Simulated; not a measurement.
**SrO (Fm-3m): V_Sr, q = +1**

How does the lattice of SrO (Fm-3m) respond to V_Sr at charge +1, and which states lie at the filling edge? The model is a cell of 54 host atoms with 1 Sr taken out.

Calculated with an electronic-structure code; plane-wave PAW DFT, r2SCAN; relaxation and single points of a defect supercell at fixed charge in a uniform background.

## Step 1: Set-up

The cell holds 53 atoms: 26 Sr and 27 O. Its edges and angles: a = 10.947 Å, b = 10.947 Å, c = 10.947 Å, α = 60.0°, β = 60.0°, γ = 60.0°. It derives from SrO (space group Fm-3m). Nearest the centre at fractional (0.500, 0.500, 0.500): O29 at 2.58 Å, O45 at 2.58 Å, O35 at 2.58 Å, O51 at 2.58 Å, O47 at 2.58 Å, O33 at 2.58 Å, Sr9 at 3.65 Å, Sr11 at 3.65 Å. The cell carries charge +1.

Known beforehand: the electronic dielectric constant, 3.86, and the static one, 21.43, computed on the host (DFPT, PBEsol, on the r2SCAN cell), and a cell off the functional's own equilibrium shifts the ionic part.

The cell's shortest repeat is 10.9 Å.

Spin is on, and the cell's moment is fixed at 1 μB.

## Step 2: Relaxation, r2SCAN

Random displacements of about 0.05 Å break the site symmetry at the start, so that the relaxation can reach a distorted minimum if there is one. Forces are taken at one point at (¼, ¼, ¼). The cell holds 1 electron fewer than the neutral one, with a uniform background that keeps it neutral on the whole. The electron count is odd, so at least one spin is unpaired; this run locks the moment at 1 μB.

File qp1_M1.relax/input.yaml:

```yaml
crystal:
  lattice:
    - [0.0, 7.74040792, 7.74040792]
    - [7.74040792, 0.0, 7.74040792]
    - [7.74040792, 7.74040792, 0.0]
  atoms:
    - { symbol: Sr, position: [0.16666667, 0.16666667, 0.16666667] }
    - { symbol: O, position: [0.0, 0.0, 0.0] }
    - { symbol: Sr, position: [0.16666667, 0.16666667, 0.5] }
    - { symbol: O, position: [0.0, 0.0, 0.33333333] }
    - { symbol: Sr, position: [0.16666667, 0.16666667, 0.83333333] }
    - { symbol: O, position: [0.0, 0.0, 0.66666667] }
    - { symbol: Sr, position: [0.16666667, 0.5, 0.16666667] }
    - { symbol: O, position: [0.0, 0.33333333, 0.0] }
    - { symbol: Sr, position: [0.16666667, 0.5, 0.5] }
    - { symbol: O, position: [0.0, 0.33333333, 0.33333333] }
    - { symbol: Sr, position: [0.16666667, 0.5, 0.83333333] }
    - { symbol: O, position: [0.0, 0.33333333, 0.66666667] }
    - { symbol: Sr, position: [0.16666667, 0.83333333, 0.16666667] }
    - { symbol: O, position: [0.0, 0.66666667, 0.0] }
    - { symbol: Sr, position: [0.16666667, 0.83333333, 0.5] }
    - { symbol: O, position: [0.0, 0.66666667, 0.33333333] }
    - { symbol: Sr, position: [0.16666667, 0.83333333, 0.83333333] }
    - { symbol: O, position: [0.0, 0.66666667, 0.66666667] }
    - { symbol: Sr, position: [0.5, 0.16666667, 0.16666667] }
    - { symbol: O, position: [0.33333333, 0.0, 0.0] }
    - { symbol: Sr, position: [0.5, 0.16666667, 0.5] }
    - { symbol: O, position: [0.33333333, 0.0, 0.33333333] }
    - { symbol: Sr, position: [0.5, 0.16666667, 0.83333333] }
    - { symbol: O, position: [0.33333333, 0.0, 0.66666667] }
    - { symbol: Sr, position: [0.5, 0.5, 0.16666667] }
    - { symbol: O, position: [0.33333333, 0.33333333, 0.0] }
    - { symbol: O, position: [0.33333333, 0.33333333, 0.33333333] }
    - { symbol: Sr, position: [0.5, 0.5, 0.83333333] }
    - { symbol: O, position: [0.33333333, 0.33333333, 0.66666667] }
    - { symbol: Sr, position: [0.5, 0.83333333, 0.16666667] }
    - { symbol: O, position: [0.33333333, 0.66666667, 0.0] }
    - { symbol: Sr, position: [0.5, 0.83333333, 0.5] }
    - { symbol: O, position: [0.33333333, 0.66666667, 0.33333333] }
    - { symbol: Sr, position: [0.5, 0.83333333, 0.83333333] }
    - { symbol: O, position: [0.33333333, 0.66666667, 0.66666667] }
    - { symbol: Sr, position: [0.83333333, 0.16666667, 0.16666667] }
    - { symbol: O, position: [0.66666667, 0.0, 0.0] }
    - { symbol: Sr, position: [0.83333333, 0.16666667, 0.5] }
    - { symbol: O, position: [0.66666667, 0.0, 0.33333333] }
    - { symbol: Sr, position: [0.83333333, 0.16666667, 0.83333333] }
    - { symbol: O, position: [0.66666667, 0.0, 0.66666667] }
    - { symbol: Sr, position: [0.83333333, 0.5, 0.16666667] }
    - { symbol: O, position: [0.66666667, 0.33333333, 0.0] }
    - { symbol: Sr, position: [0.83333333, 0.5, 0.5] }
    - { symbol: O, position: [0.66666667, 0.33333333, 0.33333333] }
    - { symbol: Sr, position: [0.83333333, 0.5, 0.83333333] }
    - { symbol: O, position: [0.66666667, 0.33333333, 0.66666667] }
    - { symbol: Sr, position: [0.83333333, 0.83333333, 0.16666667] }
    - { symbol: O, position: [0.66666667, 0.66666667, 0.0] }
    - { symbol: Sr, position: [0.83333333, 0.83333333, 0.5] }
    - { symbol: O, position: [0.66666667, 0.66666667, 0.33333333] }
    - { symbol: Sr, position: [0.83333333, 0.83333333, 0.83333333] }
    - { symbol: O, position: [0.66666667, 0.66666667, 0.66666667] }
  host:
    repeats: [3, 3, 3]
    atoms:
      - { symbol: Sr, position: [0.5, 0.5, 0.5] }
      - { symbol: O, position: [0.0, 0.0, 0.0] }
total_charge: 1
basis:
  ecutwfc: 500
  xc_grid: 2
hamiltonian:
  xc: r2scan
  pseudopotentials: { kind: paw, paw: { folder: soft_1 } }
kpoints:
  mp_grid: { grid: [1, 1, 1], shift: [0.25, 0.25, 0.25] }
magnetization:
  spin_polarized: true
  initial_magnetization: 1
  spin_locking: { lock_magnetization: hard }
scf:
  occupations: { method: fixed }
  max_iter: 80
output:
  forces: true
  charged_corrections:
    epsilon: 3.86
    static_epsilon: 21.43
    defect_position: [0.5, 0.5, 0.5]
relax:
  f_tol: 0.02
  max_steps: 80
  random_displacement: { amplitude: 0.05, seed: 8224 }
checkpoint:
  write: "../qp1_M1.relax.run"
  compress: false
  write_wavefunctions: true
  write_every: 100000
```

The run is started by

```bash
$ dft run input.yaml --threads 4 --pin off --max-ram 15073MiB --backend cpu --events-out ev --progress --plain --runs-dir out
```

Numbers of over 12 decimals in the logs are rounded to 6 here.

The program printed:

```text
[... repeated set-up lines and file paths are left out, and long positions are rounded to six places ...]
Warning: This run holds its total moment fixed (magnetization.spin_locking.lock_magnetization: hard) and mixes its density by anderson or broyden (scf.mixing.algorithm, typed or taken by auto). [...]
Engine: dft, aarch64-unknown-linux-gnu
Pseudopotentials: kind: paw
Pseudopotential: Sr, paw, valence charge 10, recommended cutoff 500 eV (meta_gga), soft_1/Sr.paw
Pseudopotential: O, paw, valence charge 6, recommended cutoff 500 eV (meta_gga), soft_1/O.paw
Functional definition: r2SCAN
  parameter k0 = 0.174
  parameter k1 = 0.065
  parameter a1 = 4.9479
  exchange = r2scan_x(k0 = k0, k1 = k1, a1 = a1)
  correlation = r2scan_c
Crystal: 53 atoms, lattice volume = 927.516 Å³
Basis set: ecut = 500 eV, 23505 PW (Γ), exchange–correlation on 160×160×160 points (8 copies of the dense FFT grid, shifted against one another)
Bands: 264, of which v1, the nominal top of the filled ones, is band 211 counted from 1 (210 counted from 0)
Symmetry: 1 space group operations
k-points: 1
Non-local potential: Sr, projectors of the file, l = 0: 3, l = 1: 2, l = 2: 2
Non-local potential: O, projectors of the file, l = 0: 2, l = 1: 2, l = 2: 1
PAW form: soft (Blöchl's): semilocal exchange-correlation on the pseudo side does not see the compensation charge
PAW frozen core: Sr, regenerated for the run's functional (the file was generated under x = pbe(κ = 0.804, μ = 0.219515), c = pbe(β = 0.066725))
PAW frozen core: O, regenerated for the run's functional (the file was generated under x = pbe(κ = 0.804, μ = 0.219515), c = pbe(β = 0.066725))
PAW one-centre angular grid: Sr, 302 points (default); XC on 160 Gauss nodes
PAW one-centre angular grid: O, 302 points (default); XC on 160 Gauss nodes
Initial density: superposition of atomic densities (chi_scale 0.1, normalization cell, long waves kept (reshape's long-wave potential 0.28 eV rms))
Starting moments: Σ|m| = 1 μB on 53 of 53 sites
Initial wavefunctions: pseudopotential atomic-orbital guess
Functional: x = r2scan, c = r2scan; τ floored in thin density (d = 2e-4 eV/Å³)
SCF iter   1: F=—  HF=-107878.489762 eV  |F-HF|=—  |Δ(HF+E_count)|=         —  Δρ=4.26e-2 (↑3.91e-2 ↓4.26e-2)  dr2=6.68e1  dr2_τ=6.19e-1  dr2_m=1.70e-1  M=1.000 μB ∫|m|=1.098 μB  β_m=1.20  ethr=3.10e-3  ⟨swp⟩=15.0  Hψ=2606  notcnv=0  defer=104
preconditioner: auto → Resta (q_TF=auto, 2.392 Å⁻¹)  ε∞=3.1  [insulator: Δε(μ)=0.137 eV  Ē_g=16.017 eV  n_scr=180 (ndim 8)  ℏωp=23.4 eV  f_vac=0.002  ε∞_Penn≈3.1]
spin=Collinear: Resta preconditioning applied to the charge; magnetization (m = ρ↑ − ρ↓) channel mixes plain (no charge-response kernel on spin).
SCF iter   2: F=—  HF=-107872.843171 eV  |F-HF|=—  |Δ(HF+E_count)|=    5.65e0  Δρ=2.66e-2 (↑2.39e-2 ↓2.66e-2)  dr2=2.51e1  dr2_τ=4.34e-1  dr2_m=1.07e0  M=1.000 μB ∫|m|=2.610 μB  β_m=1.20  ethr=3.10e-3  ⟨swp⟩=4.0  Hψ=959  notcnv=0  defer=103  κ⁻¹=1.0e0(r=1)
SCF iter   3: F=—  HF=-107871.776414 eV  |F-HF|=—  |Δ(HF+E_count)|=    1.07e0  Δρ=1.98e-2 (↑1.38e-2 ↓1.98e-2)  dr2=1.21e1  dr2_τ=1.59e-1  dr2_m=3.89e-1  M=1.000 μB ∫|m|=2.539 μB  β_m=1.20  ethr=3.10e-3  ⟨swp⟩=2.5  Hψ=944  notcnv=0  defer=102  κ⁻¹=2.6e-1(r=2)
SCF iter   4: F=—  HF=-107872.363591 eV  |F-HF|=—  |Δ(HF+E_count)|=   5.87e-1  Δρ=2.25e-2 (↑2.25e-2 ↓2.00e-2)  dr2=2.21e1  dr2_τ=2.61e-1  dr2_m=4.37e-1  M=1.000 μB ∫|m|=1.711 μB  β_m=1.20  ethr=2.88e-3  ⟨swp⟩=2.0  Hψ=535  notcnv=0  defer=101  κ⁻¹=2.2e-1(r=3)
SCF iter   5: F=—  HF=-107872.357975 eV  |F-HF|=—  |Δ(HF+E_count)|=   5.62e-3  Δρ=1.43e-2 (↑1.16e-2 ↓1.43e-2)  dr2=6.98e0  dr2_τ=7.30e-2  dr2_m=3.46e-1  M=1.000 μB ∫|m|=2.967 μB  β_m=1.20  ethr=2.88e-3  ⟨swp⟩=2.0  Hψ=567  notcnv=0  defer=101  κ⁻¹=1.5e-2(r=4)
SCF iter   6: F=—  HF=-107872.828642 eV  |F-HF|=—  |Δ(HF+E_count)|=   4.71e-1  Δρ=1.36e-2 (↑9.04e-3 ↓1.36e-2)  dr2=6.07e0  dr2_τ=5.29e-2  dr2_m=2.43e-1  M=1.000 μB ∫|m|=3.146 μB  β_m=1.20  ethr=1.66e-3  ⟨swp⟩=3.0  Hψ=710  notcnv=0  defer=102  κ⁻¹=1.0e-2(r=5)
SCF iter   7: F=—  HF=-107872.751440 eV  |F-HF|=—  |Δ(HF+E_count)|=   7.72e-2  Δρ=9.64e-3 (↑7.46e-3 ↓9.64e-3)  dr2=3.58e0  dr2_τ=2.93e-2  dr2_m=7.55e-2  M=1.000 μB ∫|m|=3.084 μB  β_m=1.20  ethr=1.44e-3  ⟨swp⟩=2.0  Hψ=567  notcnv=0  defer=102  κ⁻¹=5.5e-3(r=6)
SCF iter   8: F=—  HF=-107872.720781 eV  |F-HF|=—  |Δ(HF+E_count)|=   3.07e-2  Δρ=8.95e-3 (↑8.95e-3 ↓5.87e-3)  dr2=2.44e0  dr2_τ=1.67e-2  dr2_m=8.98e-2  M=1.000 μB ∫|m|=3.190 μB  β_m=1.20  ethr=8.51e-4  ⟨swp⟩=2.5  Hψ=705  notcnv=0  defer=102  κ⁻¹=1.0e-3(r=7)
SCF iter   9: F=—  HF=-107872.699818 eV  |F-HF|=—  |Δ(HF+E_count)|=   2.10e-2  Δρ=5.73e-3 (↑5.44e-3 ↓5.73e-3)  dr2=1.44e0  dr2_τ=1.15e-2  dr2_m=2.31e-2  M=1.000 μB ∫|m|=3.085 μB  β_m=1.20  ethr=5.79e-4  ⟨swp⟩=1.5  Hψ=565  notcnv=0  defer=102  κ⁻¹=1.0e-3(r=8)
SCF iter  10: F=—  HF=-107872.742697 eV  |F-HF|=—  |Δ(HF+E_count)|=   4.29e-2  Δρ=7.97e-3 (↑7.97e-3 ↓4.80e-3)  dr2=1.40e0  dr2_τ=1.98e-2  dr2_m=1.41e-1  M=1.000 μB ∫|m|=3.112 μB  β_m=1.20  ethr=3.41e-4  ⟨swp⟩=3.5  Hψ=525  notcnv=0  defer=103  κ⁻¹=1.4e-3(r=8)
SCF iter  11: F=—  HF=-107872.789491 eV  |F-HF|=—  |Δ(HF+E_count)|=   4.68e-2  Δρ=1.14e-2 (↑2.76e-3 ↓1.14e-2)  dr2=1.75e0  dr2_τ=2.87e-2  dr2_m=2.78e-1  M=1.000 μB ∫|m|=2.964 μB  β_m=1.20  ethr=3.33e-4  ⟨swp⟩=2.0  Hψ=581  notcnv=0  defer=103  κ⁻¹=1.3e-3(r=8)
SCF iter  12: F=—  HF=-107872.806920 eV  |F-HF|=—  |Δ(HF+E_count)|=   1.74e-2  Δρ=1.11e-2 (↑3.63e-3 ↓1.11e-2)  dr2=1.83e0  dr2_τ=2.85e-2  dr2_m=2.70e-1  M=1.000 μB ∫|m|=2.948 μB  β_m=1.20  ethr=3.33e-4  ⟨swp⟩=1.5  Hψ=500  notcnv=0  defer=102  κ⁻¹=8.6e-4(r=8)
SCF iter  13: F=—  HF=-107872.830321 eV  |F-HF|=—  |Δ(HF+E_count)|=   2.34e-2  Δρ=1.11e-2 (↑5.50e-3 ↓1.11e-2)  dr2=1.85e0  dr2_τ=3.29e-2  dr2_m=3.32e-1  M=1.000 μB ∫|m|=3.065 μB  β_m=1.20  ethr=3.33e-4  ⟨swp⟩=1.5  Hψ=500  notcnv=0  defer=101  κ⁻¹=2.4e-3(r=8)
SCF iter  14: F=—  HF=-107872.839427 eV  |F-HF|=—  |Δ(HF+E_count)|=   9.11e-3  Δρ=1.13e-2 (↑5.53e-3 ↓1.13e-2)  dr2=1.97e0  dr2_τ=3.42e-2  dr2_m=3.33e-1  M=1.000 μB ∫|m|=3.073 μB  β_m=1.20  ethr=3.33e-4  ⟨swp⟩=1.0  Hψ=434  notcnv=0  defer=99  κ⁻¹=2.3e-3(r=8)
SCF iter  15: F=—  HF=-107872.872644 eV  |F-HF|=—  |Δ(HF+E_count)|=   3.32e-2  Δρ=1.26e-2 (↑5.05e-3 ↓1.26e-2)  dr2=2.50e0  dr2_τ=3.93e-2  dr2_m=3.74e-1  M=1.000 μB ∫|m|=3.100 μB  β_m=1.20  ethr=3.33e-4  ⟨swp⟩=2.0  Hψ=619  notcnv=0  defer=102  κ⁻¹=3.4e-3(r=8)
SCF iter  16: F=—  HF=-107872.889002 eV  |F-HF|=—  |Δ(HF+E_count)|=   1.64e-2  Δρ=1.20e-2 (↑8.93e-3 ↓1.20e-2)  dr2=2.85e0  dr2_τ=4.69e-2  dr2_m=4.72e-1  M=1.000 μB ∫|m|=3.164 μB  β_m=1.20  ethr=3.33e-4  ⟨swp⟩=2.0  Hψ=651  notcnv=0  defer=102  κ⁻¹=1.8e-3(r=8)
[...]
SCF iter  12: F=—  HF=-107874.299298 eV  |F-HF|=—  |Δ(HF+E_count)|=   2.90e-8  Δρ=8.63e-6 (↑2.87e-6 ↓8.63e-6)  dr2=1.19e-6  dr2_τ=2.07e-8  dr2_m=1.49e-7  M=1.000 μB ∫|m|=3.136 μB  β_m=1.20  ethr=6.16e-10  ⟨swp⟩=2.0  Hψ=602  notcnv=0  defer=90  κ⁻¹=8.0e-4(r=8)
SCF iter  13: F=—  HF=-107874.299298 eV  |F-HF|=—  |Δ(HF+E_count)|=   5.28e-8  Δρ=5.03e-6 (↑1.87e-6 ↓5.03e-6)  dr2=3.86e-7  dr2_τ=6.79e-9  dr2_m=5.02e-8  M=1.000 μB ∫|m|=3.136 μB  β_m=1.20  ethr=2.82e-10  ⟨swp⟩=1.5  Hψ=583  notcnv=0  defer=90  κ⁻¹=5.5e-4(r=8)
SCF iter  14: F=—  HF=-107874.299298 eV  |F-HF|=—  |Δ(HF+E_count)|=   8.02e-9  Δρ=2.49e-6 (↑1.87e-6 ↓2.49e-6)  dr2=1.13e-7  dr2_τ=1.89e-9  dr2_m=7.63e-9  M=1.000 μB ∫|m|=3.136 μB  β_m=1.20  ethr=9.17e-11  ⟨swp⟩=1.0  Hψ=438  notcnv=0  defer=90  κ⁻¹=9.9e-5(r=8)
SCF iter  15: F=—  HF=-107874.299298 eV  |F-HF|=—  |Δ(HF+E_count)|=   2.19e-8  Δρ=2.62e-6 (↑1.38e-6 ↓2.62e-6)  dr2=1.11e-7  dr2_τ=1.84e-9  dr2_m=1.22e-8  M=1.000 μB ∫|m|=3.136 μB  β_m=1.20  ethr=2.38e-11  ⟨swp⟩=3.5  Hψ=1323  notcnv=0  κ⁻¹=3.2e-5(r=8)
SCF iter  16: F=—  HF=-107874.299298 eV  |F-HF|=—  |Δ(HF+E_count)|=   7.36e-9  Δρ=1.14e-6 (↑1.13e-6 ↓1.14e-6)  dr2=2.84e-8  dr2_τ=4.18e-10  dr2_m=2.36e-9  M=1.000 μB ∫|m|=3.136 μB  β_m=1.20  ethr=2.38e-11  ⟨swp⟩=2.0  Hψ=1386  notcnv=0  κ⁻¹=7.3e-5(r=8)
SCF iter  17: F=-107874.299298 eV  HF=-107874.299298 eV  |F-HF|=3.32e-9  |Δ(HF+E_count)|=   6.61e-9  Δρ=7.69e-7 (↑7.69e-7 ↓7.03e-7)  dr2=1.23e-8  dr2_τ=1.42e-10  dr2_m=1.09e-9  M=1.000 μB ∫|m|=3.136 μB  ethr=6.76e-12  ⟨swp⟩=3.0  Hψ=1116  notcnv=0
SCF 5 converged in 17 iterations: F = -107874.299298 eV  dr2 = 1.23e-8
relax step   5: F+E_penalty+E_count = -107874.29929812 eV  Δ(F+E_penalty+E_count) = -9.545e-4 eV  max|allowed force component| = 1.151e-2 eV/Å  Δτ_max = 0.0089 Å  (17 SCF iters, accepted)
NSCF: frozen V_eff on 1 k-points
the band table was solved once a step of the walk had ended and its energy, with any forces and stress, was formed, with the checks that follow a solve (2747 applications of the Hamiltonian). They found nothing against the state; [...]
iter 1 solved again at ethr=2.93e-12 eV; its pass at ethr=3.10e-3 eV (dr2=1.23e-8 eV) is discarded
SCF iter   1: F=—  HF=-107874.299298 eV  |F-HF|=—  |Δ(HF+E_count)|=         —  Δρ=7.69e-7 (↑7.69e-7 ↓7.03e-7)  dr2=1.23e-8  dr2_τ=1.42e-10  dr2_m=1.09e-9  M=1.000 μB ∫|m|=3.136 μB  β_m=1.20  ethr=2.93e-12  ⟨swp⟩=2.0  Hψ=1738  notcnv=0
SCF iter   2: F=-107874.299298 eV  HF=-107874.299298 eV  |F-HF|=1.05e-9  |Δ(HF+E_count)|=  4.22e-10  Δρ=6.81e-7 (↑6.81e-7 ↓5.23e-7)  dr2=5.94e-9  dr2_τ=9.62e-11  dr2_m=6.11e-10  M=1.000 μB ∫|m|=3.136 μB  ethr=2.92e-12  ⟨swp⟩=3.0  Hψ=995  notcnv=0
SCF 6 converged in 2 iterations: F = -107874.299298 eV  dr2 = 5.94e-9
NSCF: frozen V_eff on 1 k-points
the band table was solved once a step of the walk had ended and its energy, with any forces and stress, was formed, with the checks that follow a solve (1871 applications of the Hamiltonian). They found nothing against the state; [...]
SCF converged after 2 iterations
Stability not checked: this state was not tested for a lower state beside it, because the mixer in use, unlike msr1, does not test its closes by its own steps (another_mixer; see scf.mixing.algorithm and scf.lower_state_search)
Magnetization: 1.0000 μB (211.0000 up, 210.0000 down)
Absolute magnetization: 3.1493 μB (∫|ρ↑−ρ↓|, with the PAW one-centre terms)
Spin contamination: 0.9843 ħ² per cell (⟨S²⟩ above its minimum at these occupations)
Per-site moments (μB) at R_I (Å): [(0.000526004, 1.062213), (0.247739, 1.055874), (0.000430026, 1.061471), [... 50 left out ...]
Free energy (F): -107874.299298 eV
Harris-Foulkes:  -107874.299298 eV  (|F-HF|=1.05e-9)
Internal energy: -107874.299298 eV  (E = F + TS)
E sigma→0 (E₀):  -107874.299298 eV
Fermi energy:    6.947813 (↑ 6.947813, ↓ 6.938617) eV
--- Per-component energies (eV) ---
  E_band       = -2043.263635
  E_kinetic    = 10690.048859
  E_local      = -24511.671394  (includes V_loc(G=0)·N_el)
  E_nonlocal   = 7441.757617
  E_hartree    = 6750.619596
  E_xc         = -6245.429759
  E_vxc        = -7252.965882  (∫ρ·V_xc dr)
  E_paw        = -74945.323809  (= ΣΔE_a)
  E_vpaw       = -2329.990133  (= ΣTr[D̂ρ^β])
  E_aug_tail   = 0.007273  (compensation charges beyond the density's cutoff)
  E_vtau       = 418.310544  (kinetic-family band-sum trace: ∫τ·v_τ [+ j·A + Jᵃ·Aᵃ] dr)
  E_ewald      = -27049.648329
  E_core_change = -4.659352  (= ΣΔE_core)
  E_smearing   = -0.000000  (= −TS)
  E_closure    = 0.000000  (closes the sum)
  E_deformation_potential = 17.999745  (in the stress; not in F)
  Σ components = -107874.299298   (vs F -107874.299298, Δ=0.00e0)
--- Forces (eV/Å), atoms counted from 1 ---
  atom   1  Sr    -0.00416758    -0.00319036    -0.00279987
  atom   2  O     -0.00525379    -0.00046335    -0.00016549
  [... 6 atoms left out ...]
  atom   9  Sr    -0.00287217     0.00211790     0.00151919
  [... 1 atom left out ...]
  atom  11  Sr     0.00024167     0.00310650     0.00141180
  [... 3 atoms left out ...]
  atom  15  Sr    -0.00239894    -0.00192634     0.00040516
  [... 5 atoms left out ...]
  atom  21  Sr    -0.00140262     0.00082018     0.01144539
  [... 7 atoms left out ...]
  atom  29  O      0.00021876    -0.00227613    -0.00652222
  [... 3 atoms left out ...]
  atom  33  O      0.00167296    -0.00291697    -0.00033735
  [... 1 atom left out ...]
  atom  35  O      0.00484834    -0.00084701    -0.00068505
  [... 9 atoms left out ...]
  atom  45  O     -0.00484803     0.00080500    -0.00002744
  [... 1 atom left out ...]
  atom  47  O      0.00082238     0.00419088     0.00244994
  [... 3 atoms left out ...]
  atom  51  O      0.00211489     0.00082352     0.00419738
  [... 2 atoms left out ...]
  max |Σ_I F_I| component: 1.98e-2 eV/Å
--- Charged-cell corrections in eV (Makov–Payne, q = +1.000 e, ε = 21.430) ---
  F (periodic)     = -107874.299298  (uncorrected; the corrections below are reported, never added to it)
  E_corr1          = +0.099502  (monopole, q²α_M/2εL)
  F Makov-Payne    = -107874.199796  (F + E_corr1; no measured alignment; for a localised charge, not one spread in a band: unchecked)
  no potential alignment in this run, which stands beside a crystal: run the host's input off dft write-host-input, and read the two finished runs by dft place-levels (neither reads a slab, a wire or a sheet, whose cell leaves a vacuum)
--- Band table (eV) ---
  k-point 0 ↑: bands = ["-26.2545", "-26.2058", "-26.1848", "-26.1835", [... 256 left out ...] "15.1181", "15.1220", "15.2062", "15.2121"]
  k-point 0 ↓: bands = ["-26.2552", "-26.2072", "-26.1866", "-26.1854", [... 256 left out ...] "15.1221", "15.1234", "15.2133", "15.2212"]
--- Relaxed structure (5 steps of the walk, 5 accepted, 0 SCFs on fresh bases) ---
  F+E_penalty+E_count = -107874.29929812 eV   max|allowed force component| = 1.151e-2 eV/Å
  atoms:
    - { symbol: Sr, position: [0.166206, 0.167009, 0.166439] }
    - { symbol: O, position: [-0.000368, 0.000569, 0.000537] }
    [... 6 atoms left out ...]
    - { symbol: Sr, position: [0.170326, 0.500629, 0.500385] }
    [... 1 atom left out ...]
    - { symbol: Sr, position: [0.170572, 0.500408, 0.829818] }
    [... 3 atoms left out ...]
    - { symbol: Sr, position: [0.171146, 0.829042, 0.500481] }
    [... 5 atoms left out ...]
    - { symbol: Sr, position: [0.499719, 0.170978, 0.500511] }
    [... 7 atoms left out ...]
    - { symbol: O, position: [0.319413, 0.320084, 0.680884] }
    [... 3 atoms left out ...]
    - { symbol: O, position: [0.319611, 0.680691, 0.320042] }
    [... 1 atom left out ...]
    - { symbol: O, position: [0.319505, 0.680590, 0.680765] }
    [... 9 atoms left out ...]
    - { symbol: O, position: [0.679925, 0.320361, 0.320100] }
    [... 1 atom left out ...]
    - { symbol: O, position: [0.679843, 0.320185, 0.680784] }
    [... 3 atoms left out ...]
    - { symbol: O, position: [0.680105, 0.680799, 0.319930] }
    [... 2 atoms left out ...]
```

The job ended after 10 min (4 threads of Arm Neoverse V1, shared host; peak memory 3.7 GiB).

(Continued in part 2 of 2.)

[Logs are printed without paths, hosts, clocks, repeated set-up lines and the standing remarks that a program may print on its own settings, such as how far it seeks lower states.]

[Hosts, paths, dates, database ids (printed as entryN), source tags and the programs' standing remarks are cut or masked in the printed files.]

[A defect's name tells the site on which it was built; relaxed atoms can leave that site.]

[For some hosts the program warned that the k-mesh of the response run may be too coarse for force constants and the static dielectric constant; such warnings are not shown here.]
